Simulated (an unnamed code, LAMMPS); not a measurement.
**A ladder of settings on Zn2+ PF6- in dimethyl sulfoxide and tetrahydrofuran and trimethyl phosphate at 330 K (145 atoms)**

Aim: see how far forces, energy, pressure and gap of Zn2+ PF6- in dimethyl sulfoxide and tetrahydrofuran and trimethyl phosphate at 330 K (145 atoms) move when the settings change, and what each change costs. A setting counts as converged where the r.m.s. difference of forces stays under 1 % of the r.m.s. force.

Main program and level: unnamed code; Kohn-Sham DFT, PBE+D4, PAW (set soft_2), plane waves.

## 1. Set-up

The cell holds 145 atoms: 29 C, 19 O, 5 P, 75 H, 4 S, 12 F and 1 Zn. Its edges and angles: a = 11.873 Å, b = 11.873 Å, c = 11.873 Å, α = 90.0°, β = 90.0°, γ = 90.0°. 4 dimethyl sulfoxide, 3 tetrahydrofuran, 3 trimethyl phosphate, 1 Zn2+, 2 PF6- placed at random, at 1.29 g/cm³; overlaps pushed apart, then 10 ps at 550 K with stiff harmonic cages for PF6 and BF4 with UFF radii; divalent ions of Li, Roberts, Chakravorty and Merz (J. Chem. Theory Comput. 9, 2733 (2013)); MMFF94 bonds, angles, torsions, charges and radii (Halgren, J. Comput. Chem. 17, 490 (1996)) in harmonic and 12-6 forms; charges of ions scaled by 0.8. Snapshot after 30 ps at 330 K and fixed volume.

What the set-up can't give: The network of contacts between molecules at the start is that of the classical potential that made the cell, and needn't be the one that DFT or experiment would give. The density was typed from a rule of thumb and may lie off the real one at this temperature. Only the Γ point is sampled in the main run, in a cell whose shortest periodic width is 12 Å.

## 2. How the cell was made

A classical potential supplies the starting structure, since it reaches far longer times than DFT.

This step: classical MD, stiff harmonic cages for PF6 and BF4 with UFF radii; divalent ions of Li, Roberts, Chakravorty and Merz (J. Chem. Theory Comput. 9, 2733 (2013)); MMFF94 bonds, angles, torsions, charges and radii (Halgren, J. Comput. Chem. 17, 490 (1996)) in harmonic and 12-6 forms; charges of ions scaled by 0.8 (LAMMPS 22 Jul 2025 - Update 4).

The input, in.lmp:

```
# Zn2+ PF6- in dimethyl sulfoxide and tetrahydrofuran and trimethyl phosphate
units real
atom_style full
boundary p p p
bond_style harmonic
angle_style harmonic
dihedral_style opls
improper_style harmonic
special_bonds lj 0 0 0.5 coul 0 0 0.75
read_data data.lmp
neigh_modify delay 0 every 1 check yes one 4000
comm_modify cutoff 12.0
timestep 0.5
thermo_style custom step time temp pe press density
thermo_modify norm yes
# push overlapping molecules apart
pair_style soft 2.6
pair_coeff * * 0.0
variable a equal ramp(1,60)
fix ad all adapt 1 pair soft a * * v_a
velocity all create 550 15542 mom yes dist gaussian
fix lim all nve/limit 0.03
fix lan all langevin 550 550 50 15543 zero yes
thermo 1000
run 3000 post no
unfix ad
pair_style lj/cut/coul/long 9.0
pair_modify mix arithmetic tail yes
pair_coeff 1 1 0.0678 3.3680   # C
pair_coeff 2 2 0.0763 3.0430   # O
pair_coeff 3 3 0.2596 3.1940   # P
pair_coeff 4 4 0.0763 3.0960   # O
pair_coeff 5 5 0.0216 2.5400   # H
pair_coeff 6 6 0.2681 3.6400   # S
# [... 22 lines left out ...]
compute msd all msd com yes
thermo 7500
fix md all nvt temp 330 330 100
run 30000 post no
print "== T330: mean square displacement over the hold $(c_msd[4]:%.2f) A^2"
unfix md
uncompute msd
write_dump all custom T330.dump id type xs ys zs modify sort id
```

Command:

```bash
> lmp -in in.lmp -log none -nocite
```

Numbers of over 12 decimals in the logs are rounded to 6 here.

Log:

```text
LAMMPS (22 Jul 2025 - Update 4)
Reading data file ...
  orthogonal box = (0 0 0) to (11.87331 11.87331 11.87331)
  145 atoms
  orthogonal box = (0 0 0) to (11.87331 11.87331 11.87331)
  159 bonds
  216 angles
  201 dihedrals
WARNING: Bond/angle/dihedral extent > half of periodic box length
   Step          Time           Temp          PotEng         Press         Density
         0   0              550            0.37361        10499.876      1.2940003
      1000   500            518.16616      1.6857653      8427.9467      1.2940003
      2000   1000           523.53575      1.841093       15986.016      1.2940003
      3000   1500           515.95626      1.7026895      20402.451      1.2940003
WARNING: Bond/angle/dihedral extent > half of periodic box length
Loop on 1 MPI rank(s) for 3000 steps with 145 atoms
PPPM initialization ...
  G vector (1/distance) = 0.30787047
  grid = 8 8 8
[... 31 lines left out ...]
Loop on 1 MPI rank(s) for 10000 steps with 145 atoms
WARNING: Bond/angle/dihedral extent > half of periodic box length
   Step          Time           Temp          PotEng         Press         Density
[... 4 lines left out ...]
WARNING: Bond/angle/dihedral extent > half of periodic box length
Loop on 1 MPI rank(s) for 5000 steps with 145 atoms
WARNING: Bond/angle/dihedral extent > half of periodic box length
   Step          Time           Temp          PotEng         Press         Density
[... 2 lines left out ...]
     30000   29000          341.50865     -4.5003931      3843.3351      1.2940003
     37500   36500          334.40131     -4.3255774      7209.925       1.2940003
     45000   44000          316.26133     -4.2489763      934.68972      1.2940003
     47000   46000          339.66185     -4.4367506      982.07577      1.2940003
WARNING: Bond/angle/dihedral extent > half of periodic box length
Loop on 1 MPI rank(s) for 30000 steps with 145 atoms
== T330: mean square displacement over the hold 15.29 A^2
```

The input also reads data.lmp (atoms, bonds and types; not printed here).

## 3. Plane-wave single point

The first run fixes the reference, at a cutoff of 420 eV.

The input, input.yaml:

```yaml
crystal:
  lattice:
    - [11.87331, 0.0, 0.0]
    - [0.0, 11.87331, 0.0]
    - [0.0, 0.0, 11.87331]
  atoms:
    - { symbol: C, position: [0.55472, 0.88794, 0.96721] }
    - { symbol: O, position: [0.66462, 0.84945, 0.93609] }
    - { symbol: P, position: [0.7345, 0.77724, 0.02829] }
    - { symbol: O, position: [0.66522, 0.68748, 0.0912] }
    - { symbol: O, position: [0.84226, 0.73256, 0.95869] }
    - { symbol: C, position: [0.91308, 0.8236, 0.92566] }
    - { symbol: O, position: [0.78538, 0.87003, 0.11658] }
    - { symbol: C, position: [0.78274, 0.85061, 0.23594] }
    - { symbol: H, position: [0.5568, 0.88357, 0.06128] }
    - { symbol: H, position: [0.49165, 0.82422, 0.93672] }
    - { symbol: H, position: [0.53494, 0.97688, 0.9387] }
    - { symbol: H, position: [0.97424, 0.83013, 0.99742] }
    - { symbol: H, position: [0.9546, 0.79438, 0.85361] }
    - { symbol: H, position: [0.86455, 0.90036, 0.90235] }
    - { symbol: H, position: [0.77117, 0.92261, 0.28527] }
    - { symbol: H, position: [0.71332, 0.80144, 0.25967] }
    - { symbol: H, position: [0.86033, 0.81158, 0.26188] }
    - { symbol: C, position: [0.30894, 0.29074, 0.95074] }
    - { symbol: O, position: [0.39568, 0.35915, 0.99548] }
    - { symbol: P, position: [0.39182, 0.49352, 0.99263] }
    - { symbol: O, position: [0.50813, 0.53946, 0.02872] }
    - { symbol: O, position: [0.34397, 0.52442, 0.86718] }
    - { symbol: C, position: [0.37419, 0.63213, 0.82477] }
    - { symbol: O, position: [0.2902, 0.51676, 0.07906] }
    - { symbol: C, position: [0.21756, 0.61198, 0.05427] }
    - { symbol: H, position: [0.24624, 0.33954, 0.90998] }
    - { symbol: H, position: [0.27937, 0.23998, 0.02429] }
    - { symbol: H, position: [0.33924, 0.22665, 0.8939] }
    - { symbol: H, position: [0.46367, 0.63894, 0.83746] }
    - { symbol: H, position: [0.34385, 0.64683, 0.73805] }
    - { symbol: H, position: [0.3385, 0.69424, 0.87974] }
    - { symbol: H, position: [0.27253, 0.68919, 0.06014] }
    [... 107 atom lines left out ...]
    - { symbol: F, position: [0.30826, 0.95541, 0.82712] }
    - { symbol: F, position: [0.19174, 0.10231, 0.8138] }
    - { symbol: F, position: [0.11195, 0.92724, 0.79325] }
    - { symbol: F, position: [0.0782, 0.03912, 0.94971] }
    - { symbol: F, position: [0.17657, 0.87498, 0.96328] }
    - { symbol: Zn, position: [0.62947, 0.52463, 0.11503] }
kpoints:
  mp_grid: { grid: [1, 1, 1] }
hamiltonian:
  xc: pbe
  dispersion: d4
scf:
  occupations: { method: fixed }
output:
  forces: true
  stress: true
  populations: true
  dos:
    method: { smearing: { sigma: 0.1 } }
    de: 0.1
    projected: { site_lists: { C: [C], F: [F], H: [H], O: [O], P: [P] } }
  eigenvalues: true
  write_density: true
  write_potential: true
  volumetric_format: npy
```

Command:

```bash
> dft run input.yaml --threads 8 --pin off --max-ram 15872MiB --backend cpu --events-out ev --progress --plain --runs-dir out
```

Log:

```text
Engine: dft, aarch64-unknown-linux-gnu
Pseudopotentials: kind: paw
Pseudopotential: C, paw, valence charge 4, recommended cutoff 420 eV (normal), C.paw
Pseudopotential: O, paw, valence charge 6, recommended cutoff 420 eV (normal), O.paw
Pseudopotential: P, paw, valence charge 5, recommended cutoff 420 eV (normal), P.paw
Pseudopotential: H, paw, valence charge 1, recommended cutoff 420 eV (normal), H.paw
Pseudopotential: S, paw, valence charge 6, recommended cutoff 420 eV (normal), S.paw
Pseudopotential: F, paw, valence charge 7, recommended cutoff 420 eV (normal), F.paw
Pseudopotential: Zn, paw, valence charge 12, recommended cutoff 420 eV (normal), Zn.paw
[... 5 lines on functional and potentials left out ...]
Crystal: 145 atoms, lattice volume = 1673.846 Å³
Basis set: ecut = 420 eV, 32675 PW (Γ), exchange–correlation on 160×160×160 points (8 copies of the dense FFT grid, shifted against one another)
Bands: 370, of which v1, the nominal top of the filled ones, is band 225 counted from 1 (224 counted from 0)
Symmetry: 1 space group operations
Space group: P1 (ITA 1), of the structure as read, at distance tolerance 1.2e-4 Å
k-points: 1
[... 15 lines on functional and potentials left out ...]
Initial density: superposition of atomic densities (neutral atoms: chi_scale 0, normalization atom), corrected by the library's trained network
Initial wavefunctions: pseudopotential atomic-orbital guess
Functional: x = pbe(κ = 0.804, μ = 0.219515), c = pbe(β = 0.066725)
SCF iter   1: F=—  HF=-39668.565228 eV  |F-HF|=—  |Δ(HF+E_count)|=         —  Δρ=5.85e-3  dr2=1.11e0  ethr=1.77e-3  ⟨swp⟩=6.0  Hψ=1433  notcnv=0  defer=142
preconditioner: auto → Resta (q_TF=auto, 2.192 Å⁻¹)  ε∞=2.5  [insulator: Δε(μ)=4.151 eV  Ē_g=15.239 eV  n_scr=304 (ndim 8)  ℏωp=18.6 eV  f_vac=0.285  ε∞_Penn≈2.5]
SCF iter   2: F=—  HF=-39668.273776 eV  |F-HF|=—  |Δ(HF+E_count)|=   2.91e-1  Δρ=3.28e-3  dr2=2.76e-1  ethr=2.46e-4  ⟨swp⟩=3.0  Hψ=637  notcnv=0  defer=141
SCF iter   3: F=—  HF=-39668.209202 eV  |F-HF|=—  |Δ(HF+E_count)|=   6.46e-2  Δρ=1.78e-3  dr2=1.05e-1  ethr=6.12e-5  ⟨swp⟩=3.0  Hψ=440  notcnv=0  defer=143
SCF iter   4: F=—  HF=-39668.177314 eV  |F-HF|=—  |Δ(HF+E_count)|=   3.19e-2  Δρ=7.90e-4  dr2=1.52e-2  ethr=2.34e-5  ⟨swp⟩=3.0  Hψ=635  notcnv=0  defer=143
SCF iter   5: F=—  HF=-39668.173482 eV  |F-HF|=—  |Δ(HF+E_count)|=   3.83e-3  Δρ=4.00e-4  dr2=2.80e-3  ethr=3.38e-6  ⟨swp⟩=3.0  Hψ=437  notcnv=0  defer=143
SCF iter   6: F=—  HF=-39668.173009 eV  |F-HF|=—  |Δ(HF+E_count)|=   4.74e-4  Δρ=1.65e-4  dr2=4.41e-4  ethr=6.23e-7  ⟨swp⟩=3.0  Hψ=474  notcnv=0  defer=143
SCF iter   7: F=—  HF=-39668.172984 eV  |F-HF|=—  |Δ(HF+E_count)|=   2.46e-5  Δρ=5.67e-5  dr2=5.28e-5  ethr=9.81e-8  ⟨swp⟩=3.0  Hψ=446  notcnv=0  defer=143
SCF iter   8: F=—  HF=-39668.173071 eV  |F-HF|=—  |Δ(HF+E_count)|=   8.67e-5  Δρ=2.71e-5  dr2=1.19e-5  ethr=1.17e-8  ⟨swp⟩=3.0  Hψ=588  notcnv=0  defer=143
SCF iter   9: F=—  HF=-39668.173071 eV  |F-HF|=—  |Δ(HF+E_count)|=   2.92e-7  Δρ=9.40e-6  dr2=1.55e-6  ethr=2.65e-9  ⟨swp⟩=3.0  Hψ=443  notcnv=0  defer=143
SCF iter  10: F=—  HF=-39668.173071 eV  |F-HF|=—  |Δ(HF+E_count)|=   2.18e-7  Δρ=3.52e-6  dr2=2.26e-7  ethr=3.45e-10  ⟨swp⟩=3.0  Hψ=463  notcnv=0  defer=143
SCF iter  11: F=-39668.173071 eV  HF=-39668.173071 eV  |F-HF|=2.59e-8  |Δ(HF+E_count)|=   3.03e-8  Δρ=1.80e-6  dr2=5.22e-8  ethr=2.22e-11  ⟨swp⟩=29.0  Hψ=4375  notcnv=0
SCF 1 converged in 11 iterations: F = -39668.173071 eV  dr2 = 5.22e-8
  greatest PAW one-centre occupation: 0.990 electrons in one spin orbital (limit 2), on the Zn atom at site 144 (counted from 0), in its partial waves of l = 2
WARN: The input density's exchange-correlation potential varies sharply where the density is thin. Do not read a vacuum level from v_tot or v_xc, or from such a field of the output density. On a cell that repeats whose density bears no net charge and no dipole along the vacuum's axis use v_es (v_loc + v_h of the components); [...]
SCF converged after 11 iterations
Free energy (F): -39668.173071 eV
Harris-Foulkes:  -39668.173071 eV  (|F-HF|=2.59e-8)
Internal energy: -39668.173071 eV  (E = F + TS)
E sigma→0 (E₀):  -39668.173071 eV
Fermi energy:    0.373408 eV
--- Per-component energies (eV) ---
  E_band       = -3680.432299
  E_kinetic    = 10515.018296
  E_local      = -46486.496294  (includes V_loc(G=0)·N_el)
  E_nonlocal   = 3597.287112
  E_hartree    = 18614.655581
  E_xc         = -5275.553223
  E_vxc        = -6335.953681  (∫ρ·V_xc dr)
  E_paw        = -15424.967002  (= ΣΔE_a)
  E_vpaw       = -2199.566205  (= ΣTr[D̂ρ^β])
  E_aug_tail   = -0.032092  (compensation charges beyond the density's cutoff)
  E_ewald      = -5200.432793
  E_disp       = -7.652656  (pairwise vdW)
  E_smearing   = -0.000000  (= −TS)
  E_closure    = 0.000000  (closes the sum)
  Σ components = -39668.173071   (vs F -39668.173071, Δ=0.00e0)
--- Forces (eV/Å), atoms counted from 1 ---
  atom   1  C     -0.86414238    -0.20794163     1.24615214
  atom   2  O      1.31626369    -0.38184089    -0.12940524
  atom   3  P     -0.81799290    -1.23669665     1.29768245
  atom   4  O      1.55826324     2.97184330    -1.77563587
  atom   5  O     -2.67596148    -0.30123520     0.95631093
  atom   6  C      0.74987665     0.82537388     1.29138554
  atom   7  O     -0.74029791    -0.03388458    -0.86274873
  atom   8  C      0.75625750    -0.92535734    -0.64537358
  atom   9  H     -0.78549217     0.40181756    -0.46505982
  atom  10  H      0.41681889     0.89096181     0.13865050
  atom  11  H      0.48269082    -1.21218355     0.01890226
  atom  12  H     -0.37618224     0.84317607    -0.94383706
  atom  13  H      1.01168056    -0.37555065    -1.38885636
  atom  14  H      0.52080382    -0.28198827     0.45440000
[...]
atom 144  F      0.95740878    -0.11125079     0.05175439
  atom 145  Zn     0.62977085     1.41273864     0.67057241
  max |Σ_I F_I| component: 1.53e-4 eV/Å
--- Stress (GPa, compression-positive) ---
        1.905088       0.273969      -0.191142
        0.273969       2.965806       0.848821
       -0.191143       0.848821       2.318432
  P = ⅓ Tr σ = 2.3964 GPa (23.964 kbar)
--- Band table (eV) ---
  k-point 0: bands = ["-26.2515", "-25.7560", "-24.6451", "-24.0716", [... 354 levels ...], "10.8781", "10.9144", "10.9644", "10.9958", "11.0420", "11.0581", "11.0923", "11.1496", "11.1587", "11.1792", "11.2401", "11.2610"]
--- Löwdin populations: 145 sites ---
  site symbol       q [e]
     0      C      4.1891
     1      O      6.5152
     2      P      2.9009
[...]
144     Zn     10.4066
  spilling = 0.014898 (of n_electrons = 450.000000)
```

The job ended after 14 s (8 threads of Arm Neoverse V2, shared host; peak memory 2.2 GiB).

In the SCF lines HF is the Harris–Foulkes energy and dr2 the Hartree energy of the density residual, in eV; the loop may stop once dr2 is under the threshold and the program's other checks hold. Hψ counts applications of the Hamiltonian.

The program notes that the exchange-correlation potential is rough where the density is thin.

The run gave:

```yaml
free_energy: -39668.1731 eV
free_energy_per_atom: -273.5736 eV/atom
scf_cycles: 11
pressure: 2.396 GPa
r_m_s_force_component: 0.9442 eV/Å
longest_force: 6.34 eV/Å
fermi_energy: 0.3734 eV
spacing_of_highest_filled_and_lowest_empty_level: 3.405 eV
spilling_of_the_projection: 0.0149
```

The r.m.s. force component of 0.94 eV/Å and the pressure of 2.4 GPa set the scale for the differences below.

## 4. Support functions medium

With localised support functions most steps grow linearly with size, though the diagonalisation grows faster unless the density matrix is cut; this run measures error and cost at this size. Besides, the program derives a nominal cutoff of 631 eV for this run, against the reference's 420.

This step: Kohn-Sham DFT, PBE+D4, PAW (set soft_2), localised support functions (medium) (unnamed code).

input.yaml, the sections that differ from step 3:

```yaml
scf:
  occupations: { method: fixed }
  eigensolver: { kind: { support_functions: { accuracy: medium } } }
  max_iter: 150
output:
  forces: true
  stress: true
  populations: true
  dos:
    method: { smearing: { sigma: 0.08 } }
    de: 0.1
    projected: { site_lists: { C: [C], F: [F], H: [H], O: [O], P: [P] } }
  eigenvalues: true
# crystal, kpoints, hamiltonian: as in step 3
```

Log:

```text
Warning: scf.eigensolver.kind.support_functions: disabling space-group detection — the functions' gradient is summed over unrotated k-points, so no spatial operation reduces the k-mesh or symmetrises the density; time reversal is kept, so that k and −k are solved as one point where they differ and the mesh holds both, and exact exchange and, on two spinor components, a DFT+U term hold to it where the run has them: [...]
Warning: basis.ecutwfc = 631 eV, auto-derived: no grid that the accuracy of the support functions lays serves the files at the lower one that their records recommend; a deck with other species or settings can derive another value
settings of this run that can trade accuracy for cost: scf.eigensolver.kind.support_functions [...]
[...]
Crystal: 145 atoms, lattice volume = 1673.846 Å³
Basis set: ecut = 631 eV, 60245 PW (Γ), exchange–correlation on 200×200×200 points (8 copies of the dense FFT grid, shifted against one another)
Bands: 270, of which v1, the nominal top of the filled ones, is band 225 counted from 1 (224 counted from 0)
Symmetry: 1 space group operations
k-points: 1
[...]
SCF iter   1: F=—  HF=-39827.583337 eV  |F-HF|=—  |Δ(HF+E_count)|=         —  Δρ=2.63e-1  dr2=3.49e3  ethr=1.00e-1
[...]
SCF iter  20: F=—  HF=-39668.772183 eV  |F-HF|=—  |Δ(HF+E_count)|=   1.80e-3  Δρ=3.68e-5  dr2=1.40e-5  ethr=6.67e-9  κ⁻¹=9.8e-5(r=7)
SCF iter  21: F=-39668.772999 eV  HF=-39668.772999 eV  |F-HF|=3.62e-7  |Δ(HF+E_count)|=   8.17e-4  Δρ=6.64e-6  dr2=6.61e-7  ethr=3.12e-9
SCF 1 converged in 21 iterations: F = -39668.794340 eV  dr2 = 6.61e-7
[...]
output.dos: on the support functions the solved levels are converged up to 5.540 eV from the Fermi level, so that the curves end at 5.079 eV, below the run's highest bands: a larger scf.n_extra_bands or scf.max_iter (beside forces or a stress its default or more) can extend them
SCF converged after 21 iterations
Stability not checked: this state was not tested for a lower state beside it, because the mixer in use, unlike msr1, does not test its closes by its own steps (another_mixer; see scf.mixing.algorithm and scf.lower_state_search)
Free energy (F): -39668.794340 eV
[...]
Internal energy: -39668.794340 eV  (E = F + TS)
E sigma→0 (E₀):  -39668.794340 eV
Fermi energy:    0.372835 eV
[...]
Σ components = -39668.794340   (vs F -39668.794340, Δ=0.00e0)
--- Forces (eV/Å), atoms counted from 1 ---
  atom   1  C     -0.87049719    -0.20705619     1.24878680
  atom   2  O      1.31537176    -0.38246275    -0.12773532
  atom   3  P     -0.81728264    -1.23662474     1.29741860
  atom   4  O      1.55912817     2.97168311    -1.77579703
[...]
atom 145  Zn     0.62838528     1.41369711     0.66928884
  max |Σ_I F_I| component: 3.53e-3 eV/Å
--- Stress (GPa, compression-positive) ---
        1.880106       0.272733      -0.187597
        0.272733       2.938162       0.848216
       -0.187598       0.848212       2.294348
  P = ⅓ Tr σ = 2.3709 GPa (23.709 kbar)
--- Band table (eV) ---
[...]
--- Löwdin populations: 145 sites ---
  site symbol       q [e]
     0      C      4.1890
     1      O      6.5148
     2      P      2.9014
[...]
144     Zn     10.4069
  spilling = 0.014918 (of n_electrons = 450.000000)
[...]
```

Wall time 1.8 min (8 threads); peak memory 4 GiB.

The program notes that the band table was not solved further than the SCF left it and it switched symmetry off.

Keys that differ from the reference: support_functions.accuracy = "medium" and scf.max_iter = 150.

Forces differ from the reference by 5.4 meV/Å r.m.s., 0.57 % of their size, within a tolerance of 1 %; the energy by -4.3 meV/atom and the pressure by -0.026 GPa. It took 1.8 min and 21 cycles; the reference's time can't be set against it, since the two runs asked for unlike analyses.

[end of part 1 of 4]

[Logs are printed without paths, hosts, clocks, repeated set-up lines and the standing remarks that a program may print on its own settings, such as how far it seeks lower states.]

[Hosts, paths, dates, database ids (printed as entryN), source tags and the programs' standing remarks are cut or masked in the printed files.]

[The MMFF94 radii named for the starting cell were scaled by 0.96; in molecules described by MMFF94, hydrogen bound to N, O or S took a small fixed 12-6 site in their place.]
